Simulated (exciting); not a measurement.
Consider ZrO2, space group P4_2/nmc.

```xyz
6
Lattice="3.5961 0.0000 0.0000 0.0000 3.5961 0.0000 0.0000 0.0000 5.1770" Properties=species:S:1:pos:R:3 pbc="T T T"
Zr    1.7980    1.7980    2.5885
Zr    0.0000    0.0000    0.0000
O     1.7980    0.0000    4.1261
O     1.7980    0.0000    1.5376
O     0.0000    1.7980    3.6394
O     0.0000    1.7980    1.0509
```

Absorber: atom 1, with 4 O at 2.08 Å and 4 O at 2.37 Å (distorted cubic, site symmetry -4m2). Method: exciting, all-electron LAPW+lo, PBE, exchange and screened direct term (singlet BSE), 4×4×2 shifted k points, 35 conduction bands, |G+q| up to 3 bohr⁻¹ (2 in the exchange term), full RPA screening with nempty = 60, Lorentzian half width 0.79 eV.

Predict the Zr L₃ near-edge structure at this level.

Bound core exciton? Yes on this mesh: the first bright state (over 5 % of the brightest) lies at -3.46 eV from the Kohn–Sham onset and at -3.69 eV from the lowest bare transition of its own mesh. Maxima (height): -3.4 eV (0.81), -1.5 eV (1.00) and 15.0 eV (0.09).

Energy from the Kohn–Sham onset, core level to the lowest empty state found on the meshes used; Im ε in relative units:

| E (eV) | Im ε |
| --- | --- |
| -9.0 | 0.02 |
| -8.5 | 0.03 |
| -8.0 | 0.03 |
| -7.5 | 0.04 |
| -7.0 | 0.05 |
| -6.5 | 0.07 |
| -6.0 | 0.09 |
| -5.5 | 0.12 |
| -5.0 | 0.18 |
| -4.5 | 0.30 |
| -4.0 | 0.53 |
| -3.5 | 0.79 |
| -3.0 | 0.72 |
| -2.5 | 0.63 |
| -2.0 | 0.79 |
| -1.5 | 1.00 |
| -1.0 | 0.81 |
| -0.5 | 0.51 |
| 0.0 | 0.35 |
| 0.5 | 0.27 |
| 1.0 | 0.19 |
| 1.5 | 0.14 |
| 2.0 | 0.12 |
| 2.5 | 0.11 |
| 3.0 | 0.09 |
| 3.5 | 0.08 |
| 4.0 | 0.07 |
| 4.5 | 0.06 |
| 5.0 | 0.05 |
| 5.5 | 0.05 |
| 6.0 | 0.05 |
| 6.5 | 0.05 |
| 7.0 | 0.05 |
| 7.5 | 0.04 |
| 8.0 | 0.04 |
| 8.5 | 0.05 |
| 9.0 | 0.05 |
| 9.5 | 0.04 |
| 10.0 | 0.05 |
| 10.5 | 0.05 |
| 11.0 | 0.05 |
| 11.5 | 0.05 |
| 12.0 | 0.06 |
| 12.5 | 0.07 |
| 13.0 | 0.07 |
| 13.5 | 0.07 |
| 14.0 | 0.08 |
| 14.5 | 0.08 |
| 15.0 | 0.09 |
| 15.5 | 0.08 |
| 16.0 | 0.07 |
| 16.5 | 0.07 |
| 17.0 | 0.07 |
| 17.5 | 0.06 |
| 18.0 | 0.06 |
| 18.5 | 0.06 |
| 19.0 | 0.06 |
| 19.5 | 0.07 |
| 20.0 | 0.07 |
| 20.5 | 0.06 |
| 21.0 | 0.05 |
| 21.5 | 0.05 |
| 22.0 | 0.05 |
| 22.5 | 0.05 |
| 23.0 | 0.05 |

With 32 k points the binding energies are rough, and fine structure above the first lines is partly noise of the mesh. The kernel cutoff is low for a compact core orbital, so the effect of exchange is a lower bound. The zero comes from the unshifted 4×4×3 ground-state mesh; it is exact only where the band minimum lies on that mesh. The conduction states carry no spin here, so the exchange coupling to the spinor core hole is only partly held. This core level is treated alone, with no coupling to its spin–orbit partner. The Kohn–Sham onset, 2171 eV, is no photon energy (tabulated edge of the element: 2223 eV): the scale needs a rigid shift. No quasiparticle correction widens the gap or stretches the bands. Vibrations and energy-dependent lifetimes are left out. The structure is a published determination, not relaxed.

Measured cost of this study's runs, whether or not they are used above (exciting, PBE, LAPW, ZrO2, 6 atoms), on shared hosts:

| run | k-mesh | empty bands | hardware | runs | wall time |
| --- | --- | --- | --- | --- | --- |
| SCF | 4×4×3 | – | 2 MPI ranks of Arm Neoverse V2 | 2 | 88 to 92 s each |
| core-level BSE | 4×4×2 | 35 | 2 MPI ranks of Arm Neoverse V2 | 1 | 21 min |
| independent-particle core spectrum, from stored matrix elements | 4×4×2 | 35 | 2 threads of Arm Neoverse V2 | 1 | 1.5 s |
| core-level BSE without the direct term, from stored matrix elements | 4×4×2 | 35 | 2 threads of Arm Neoverse V2 | 1 | 82 s |
| core-level BSE, from stored matrix elements | 4×4×2 | 35 | 2 threads of Arm Neoverse V2 | 1 | 84 s |
| core-level BSE (altered settings) | 4×4×2 | 35 | 2 MPI ranks of Arm Neoverse V2 | 1 | 9.2 min |
| SCF (altered settings) | 4×4×3 | – | 2 MPI ranks of Arm Neoverse V2 | 1 | 92 s |
| core-level BSE (altered settings) | 2×2×2 | 35 | 2 MPI ranks of Arm Neoverse V2 | 1 | 3.8 min |

Each time is that of one step. Some steps read the files of earlier runs, which need not all be listed here.

[Banner, clock and machine lines of the logs are left out without a mark of their own.]

[Logs are printed without paths, hosts, clocks, repeated set-up lines and the standing remarks that a program may print on its own settings, such as how far it seeks lower states.]

[Hosts, paths, dates, database ids (printed as entryN), source tags and the programs' standing remarks are cut or masked in the printed files.]
